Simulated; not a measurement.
# ZnS (F-43m): Y_Zn, q = −1, part 2 of 2

Wanted: the geometry of Y_Zn at charge −1 in ZnS (F-43m), and the states that it brings. We take a cell of 54 host atoms with 1 Zn taken out and 1 Y put in.

Plane-wave PAW DFT, r2SCAN; relaxation and single points of a defect supercell at fixed charge in a uniform background.

So far: Starting point; Geometry, r2SCAN.

## 3. Levels and charges at this geometry

Level of this step: plane-wave PAW DFT, r2SCAN; single point of a charged defect supercell on the structure relaxed with r2SCAN; PAW set soft_1.

Defect states can disperse in a cell of this size, so the energy is taken again at a 2×2×2 shifted mesh, on the relaxed structure. This run also reports how far each state near the gap is spread, and the spin density at the nuclei.

The sampling is now a 2×2×2 shifted mesh.

Contents of qm1_M2.point/input.yaml:

```yaml
crystal:
  checkpoint: "../qm1_M2.relax.run"
  host: checkpoint
total_charge: -1
basis:
  ecutwfc: 500
  xc_grid: 2
hamiltonian:
  xc: r2scan
  pseudopotentials: { kind: paw, paw: { folder: soft_1 } }
kpoints:
  mp_grid: { grid: [2, 2, 2], shift: [0.5, 0.5, 0.5] }
magnetization:
  spin_polarized: true
  initial_magnetization: 2
  spin_locking: { lock_magnetization: hard }
scf:
  occupations: { method: fermi_dirac, width: 0.01 }
  max_iter: 60
output:
  forces: true
  eigenvalues: true
  charged_corrections:
    epsilon: 6.09
    static_epsilon: 9.21
    defect_position: [0.666667, 0.333333, 0.666667]
  eigenstates: { localisation: true }
  populations: true
  efg: {}
checkpoint:
  read: "../qm1_M2.relax.run"
  write: "../qm1_M2.point.run"
  compress: false
  write_wavefunctions: false
  write_every: 100000
```

Run with:

```console
dft run input.yaml --threads 4 --pin off --max-ram 15073MiB --backend cpu --events-out ev --progress --plain --runs-dir out
```

Numbers of over 12 decimals in the logs are rounded to 6 here.

Output:

```text
[...]
crystal.checkpoint: the structure is that of <dir>, a `relax` run, at its step 10: its result, under r2scan at a charge of -1 e; 54 atoms read, 0 with a starting moment; crystal.structure_sha256 for this input is
Y: output.efg is read without spin–orbit coupling, which moves field gradients at and beside such atoms by some per cent and up to a factor of two; PAW files take it under magnetization.noncollinear and magnetization.spin_orbit
[...]
Crystal: 54 atoms, lattice volume = 1057.178 Å³
Basis set: ecut = 500 eV, 26813 PW (Γ), exchange–correlation on 180×180×180 points (8 copies of the dense FFT grid, shifted against one another)
Bands: 298, of which v1, the nominal top of the filled ones, is band 243 counted from 1 (242 counted from 0)
Symmetry: 1 space group operations
[...]
k-points: 4 of 8 (time reversal used)
[...]
Stability of the state it starts from, as read at its close in the collinear treatment: not read, because the mixer in use, unlike msr1, does not test its closes by its own steps (another_mixer); its run was given moments
Starting moments: Σ|m| = 2 μB on 54 of 54 sites; this step starts from the density that it was given
[...]
SCF iter   1: F=—  HF=-114827.822457 eV  |F-HF|=—  |Δ(HF+E_count)|=         —  Δρ=1.65e-3 (↑1.65e-3 ↓1.01e-3)  dr2=1.75e-1  dr2_τ=1.22e-3  dr2_m=4.25e-3  M=2.000 μB ∫|m|=2.051 μB  β_m=1.20  ethr=3.48e-5  ⟨swp⟩=12.2  Hψ=20012  notcnv=0  defer=42
[...]
spin=Collinear: Kerker preconditioning applied to the charge; magnetization (m = ρ↑ − ρ↓) channel mixes plain (no charge-response kernel on spin).
SCF iter   2: F=—  HF=-114827.834377 eV  |F-HF|=—  |Δ(HF+E_count)|=   1.19e-2  Δρ=1.05e-3 (↑1.05e-3 ↓9.45e-4)  dr2=1.33e-1  dr2_τ=1.18e-4  dr2_m=4.55e-4  M=2.000 μB ∫|m|=2.038 μB  β_m=1.20  ethr=3.48e-5  ⟨swp⟩=3.5  Hψ=4932  notcnv=0  defer=292  κ⁻¹=1.0e0(r=1)
[...]
SCF iter  14: F=-114827.820465 eV  HF=-114827.820465 eV  |F-HF|=8.79e-9  |Δ(HF+E_count)|=   1.77e-8  Δρ=7.49e-7 (↑6.29e-7 ↓7.49e-7)  dr2=1.61e-8  dr2_τ=9.08e-11  dr2_m=4.50e-10  M=2.000 μB ∫|m|=2.039 μB  ethr=1.87e-11  ⟨swp⟩=3.8  Hψ=6440  notcnv=0
SCF 1 converged in 14 iterations: F = -114827.820465 eV  dr2 = 1.61e-8
[...]
this state was not tested for a lower state beside it, because the mixer in use, unlike msr1, does not test its closes by its own steps (another_mixer; see scf.mixing.algorithm and scf.lower_state_search)
SCF converged after 14 iterations
Magnetization: 2.0000 μB (244.0000 up, 242.0000 down)
Absolute magnetization: 2.0519 μB (∫|ρ↑−ρ↓|, with the PAW one-centre terms)
[...]
Per-site moments (μB) at R_I (Å): [(0.00561733, 0.959635), (0.00598924, 0.950724), (0.00470341, 0.960009), [... 51 left out ...]
Free energy (F): -114827.820465 eV
[...]
Internal energy: -114827.819490 eV  (E = F + TS)
E sigma→0 (E₀):  -114827.819978 eV
Entropy (-TS):   -0.000975 eV (-0.018 meV/atom)
Fermi energy:    9.197368 (↑ 9.491341, ↓ 7.288592) eV
[...]
--- Forces (eV/Å), atoms counted from 1 ---
  atom   1  Zn     0.01781213     0.02186563     0.00810244
  atom   2  S     -0.04441123     0.02174039    -0.03328309
  [... 2 atoms left out ...]
  atom   5  Zn     0.12556653    -0.04999663    -0.07971755
  [... 5 atoms left out ...]
  atom  11  Zn    -0.00070820    -0.01417714    -0.02755664
  [... 10 atoms left out ...]
  atom  22  S     -0.05696025    -0.04938371     0.03286002
  [... 1 atom left out ...]
  atom  24  S      0.13263468     0.13774311    -0.00137382
  [... 3 atoms left out ...]
  atom  28  S      0.14058358    -0.04976339     0.19926133
  [... 6 atoms left out ...]
  atom  35  Zn    -0.04733509     0.12552994    -0.08043821
  [... 4 atoms left out ...]
  atom  40  S     -0.04335329     0.13435360     0.19083720
  [... 6 atoms left out ...]
  atom  47  Y     -0.18748029    -0.18410267    -0.22912442
  [... 3 atoms left out ...]
  atom  51  Zn     0.03883050     0.06198817    -0.00071726
  [... 1 atom left out ...]
  atom  53  Zn    -0.01763516     0.00226949    -0.02198641
  [... 1 atom left out ...]
  max |Σ_I F_I| component: 7.96e-4 eV/Å
--- PAW observables at the nuclei: V_zz in 10²¹ V/m², potentials from the cell's mean, atoms counted from 1 ---
  [... 8 lines on atoms farther from the defect left out ...]
  atom   5  Zn V_zz =    +1.111444   η = 0.6624   by run symmetry: allowed
            electrostatic potential = -3942.647391 V   contact ρ = 169878.417857 e/Å³   contact ρ_s (e/Å³): all electrons +0.611217, valence +0.609109
  [... 10 lines on atoms farther from the defect left out ...]
  atom  11  Zn V_zz =    +0.826651   η = 0.3339   by run symmetry: allowed
[...]
atom  22  S  V_zz =    -8.928292   η = 0.0730   by run symmetry: allowed
[...]
atom  24  S  V_zz =    -9.615312   η = 0.0653   by run symmetry: allowed
[...]
atom  28  S  V_zz =    -5.673355   η = 0.0419   by run symmetry: allowed
[...]
atom  35  Zn V_zz =    +1.122763   η = 0.6425   by run symmetry: allowed
[...]
atom  40  S  V_zz =    -5.722418   η = 0.0417   by run symmetry: allowed
[...]
atom  47  Y  V_zz =    -5.742351   η = 0.3995   by run symmetry: allowed
[...]
atom  51  Zn V_zz =    +0.544570   η = 0.7155   by run symmetry: allowed
[...]
atom  53  Zn V_zz =    +0.834394   η = 0.2546   by run symmetry: allowed
[...]
--- Charged-cell corrections in eV (Makov–Payne, q = -1.000 e, ε = 6.090 of the electrons, 9.210 with the ions) ---
[...]
E_corr1          = +0.335193  (monopole, q²α_M/2εL)
  F Makov-Payne    = n/a  (the rows are of the electrons' constant alone; dft place-levels tells what screens the charge)
[...]
--- Band table (eV; the first three rows and the last of 8) ---
[...]
[... further k-points left out ...]
--- Löwdin populations: 54 sites ---
  site symbol       q [e]    m [muB]
     0     Zn     10.6877     0.0126
     1      S      7.1344     0.0056
  [... 2 atoms left out ...]
     4     Zn     10.6766     0.0107
  [... 5 atoms left out ...]
    10     Zn     10.6812     0.0130
  [... 10 atoms left out ...]
    21      S      6.9604     0.0020
  [... 1 atom left out ...]
    23      S      6.9514     0.0020
  [... 3 atoms left out ...]
    27      S      6.9776     0.0190
  [... 6 atoms left out ...]
    34     Zn     10.6770     0.0108
  [... 4 atoms left out ...]
    39      S      6.9776     0.0188
  [... 6 atoms left out ...]
    46      Y     10.6547     0.8061
  [... 3 atoms left out ...]
    50     Zn     10.6776     0.0113
  [... 1 atom left out ...]
    52     Zn     10.6813     0.0130
  [... 1 atom left out ...]
  spilling = 0.011517 (of n_electrons = 486.000000)
```

Run time: 8.8 min. Hardware: 4 threads of Intel Xeon Platinum 8259CL at 2.50GHz (Skylake/Cascade Lake), shared host; peak memory 8.3 GiB.

Reading the cycles: dr2 is the Hartree energy of the density residual (eV), the measure of convergence; HF is the Harris–Foulkes estimate of the energy, which meets the free energy F at convergence.

Under r2SCAN at a 2×2×2 shifted mesh the largest force component on this structure is 0.23 eV/Å, so it isn't at rest in these settings.

From eigenstates.tsv, first k-point; energies on the run's zero. The participation number counts the atoms that a state is spread over, of 54; bands count from 0.

```
spin  band  energy (eV)  occupation  participation  largest share on  share
down   236        5.101        1.00           29.6               S24   0.09
down   237        5.257        1.00           30.9               S22   0.10
down   238        5.269        1.00           41.2                S4   0.04
down   239        5.338        1.00           27.3               S24   0.10
down   240        5.661        1.00           41.8               S46   0.03
down   241        5.671        1.00           41.2               S20   0.04
down   242        8.903        0.00           52.0              Zn49   0.03
down   243        9.553        0.00           38.4               Y47   0.08
down   244        9.677        0.00           21.5               Y47   0.17
down   245        9.785        0.00           30.8               Y47   0.12
down   246        9.806        0.00           37.0               Y47   0.08
  up   239        5.316        1.00           29.1               S24   0.09
  up   240        5.647        1.00           41.7               S46   0.03
  up   241        5.652        1.00           41.0               S20   0.04
  up   242        8.648        1.00           17.8               Y47   0.20
  up   243        9.059        1.00           15.8               Y47   0.22
  up   244        9.462        0.95           29.8               Y47   0.12
  up   245        9.607        0.00           15.7               Y47   0.21
  up   246        9.680        0.00           23.8               Y47   0.16
  up   247        9.728        0.00           42.9               Y47   0.05
  up   248        9.794        0.00            7.0               Y47   0.36
  up   249        9.874        0.00           42.2               Y47   0.07
```

Under r2SCAN at the first k-point of a 2×2×2 shifted mesh, the highest filled state is spin up, spread over 30 of 54 atoms, and the lowest empty one, 0.56 eV below it, is spin down, spread over 52 of 54 atoms.

Valence electrons by atom (Löwdin), nearest atoms first, with the excess over far atoms of the same element, which can also hold differences between inequivalent host sites (the log counts sites from 0):

```
atom  distance from the centre (Å)  electrons  excess
 Y47                          0.48     10.655       -
 S28                          2.35      6.978  -0.160
 S40                          2.36      6.978  -0.161
 S22                          2.74      6.960  -0.178
 S24                          2.85      6.951  -0.187
Zn35                          3.77     10.677  -0.011
 Zn5                          3.77     10.677  -0.011
Zn53                          3.79     10.681  -0.006
```

The largest moments in the atoms' spheres: Y47 0.25, S54 0.02, S12 0.02, S36 0.02, S6 0.02, S52 0.01 μB.

Contact couplings A = (2/3) μ0 ge μB gN μN ρs / (2S h), for each element's most abundant magnetic isotope:

```csv
atom,isotope,distance from the centre (Å),contact spin density (e/Å³),A (MHz)
S36,33S,4.43,1.27,32.3
S6,33S,4.43,1.25,31.9
Zn49,67Zn,6.57,1.36,28.2
Zn7,67Zn,6.57,1.35,28.1
Y47,89Y,0.48,1.63,-26.5
Zn13,67Zn,6.57,1.20,25.0
Zn45,67Zn,3.86,1.17,24.3
S54,33S,4.46,0.919,23.4
S12,33S,4.45,0.905,23.0
Zn51,67Zn,3.81,0.980,20.3
```

From the caveats of place-levels on the r2SCAN run of this state at a 2×2×2 shifted mesh, each cut to its opening words:

- charge −1 (2 μB): how wide its charge is, is not read beside other atoms or cores, and a band state would take no correction
- charge −1 (2 μB): its alignment with the host at atomic sites is doubtful: the mean over the far sites moves by +0.0654 eV from their farther parts to their nearer, more than [...]
- charge −1 (2 μB): the host's ions (past the first shell or, of a walk that freed a part, those that it held) aren't shown at rest: they stand up to 0.129 Å off their sites, 1.65 [...]
- charge −1 (2 μB): its moments are held at its close (magnetization.spin_locking), by a field of 0.294 eV a Bohr magneton, and its energy and levels are of the state that this [...]
- charge −1 (2 μB): flagged: stability check not made

## 4. Outcome

```json
{"charge": "−1", "total moment": "2.00 μB, locked in the input", "energy gained in the first finished relaxation of this state as set up": "2.64 eV, from the randomly displaced start", "largest displacement from the ideal sites": "0.51 Å", "neighbours of Y47": "S 2.54, S 2.57, S 2.66, S 2.66, Zn 3.56, Zn 3.57 Å", "move of Y47 off its site": "0.48 Å", "highest filled state at the first k-point": "spin up, spread over 30 of 54 atoms", "lowest empty state at the first k-point": "0.56 eV below it, spin down, spread over 52 of 54 atoms"}
```

In words: At charge −1 the cell relaxes by 2.64 eV from its start (a figure that depends in part on that start) in its first finished relaxation; after the last one (r2SCAN) atoms stand up to 0.51 Å from the ideal sites; at the first k-point the highest filled state is spread over 30 of 54 atoms and the lowest empty one lies 0.56 eV below it. place-levels (r2SCAN) holds charge −1 at 0 μB (lowest) and 2 μB (0.03 eV over the lowest), and puts (0/−1) at 2.70 eV (with band filling) above the valence top, with a gap of 2.70 eV. The energy fell by 2.637 eV from the randomly displaced start; against the sites as typed, S24 ends farthest off, by 0.51 Å, once the mean shift is taken out. Under r2SCAN the spin or a carrier reads as spread out; as far as it is, those hyperfine couplings shrink as the cell grows and aren't those of a centre alone. What this leaves open: r2SCAN makes the gap too small and tends to spread out bound carriers; force components of up to 0.23 eV/Å remain in a run at the final settings.

[Logs are printed without paths, hosts, clocks, repeated set-up lines and the standing remarks that a program may print on its own settings, such as how far it seeks lower states.]

[Hosts, paths, dates, database ids (printed as entryN), source tags and the programs' standing remarks are cut or masked in the printed files.]

[A defect's name tells the site on which it was built; relaxed atoms can leave that site.]

[For some hosts the program warned that the k-mesh of the response run may be too coarse for force constants and the static dielectric constant; such warnings are not shown here.]
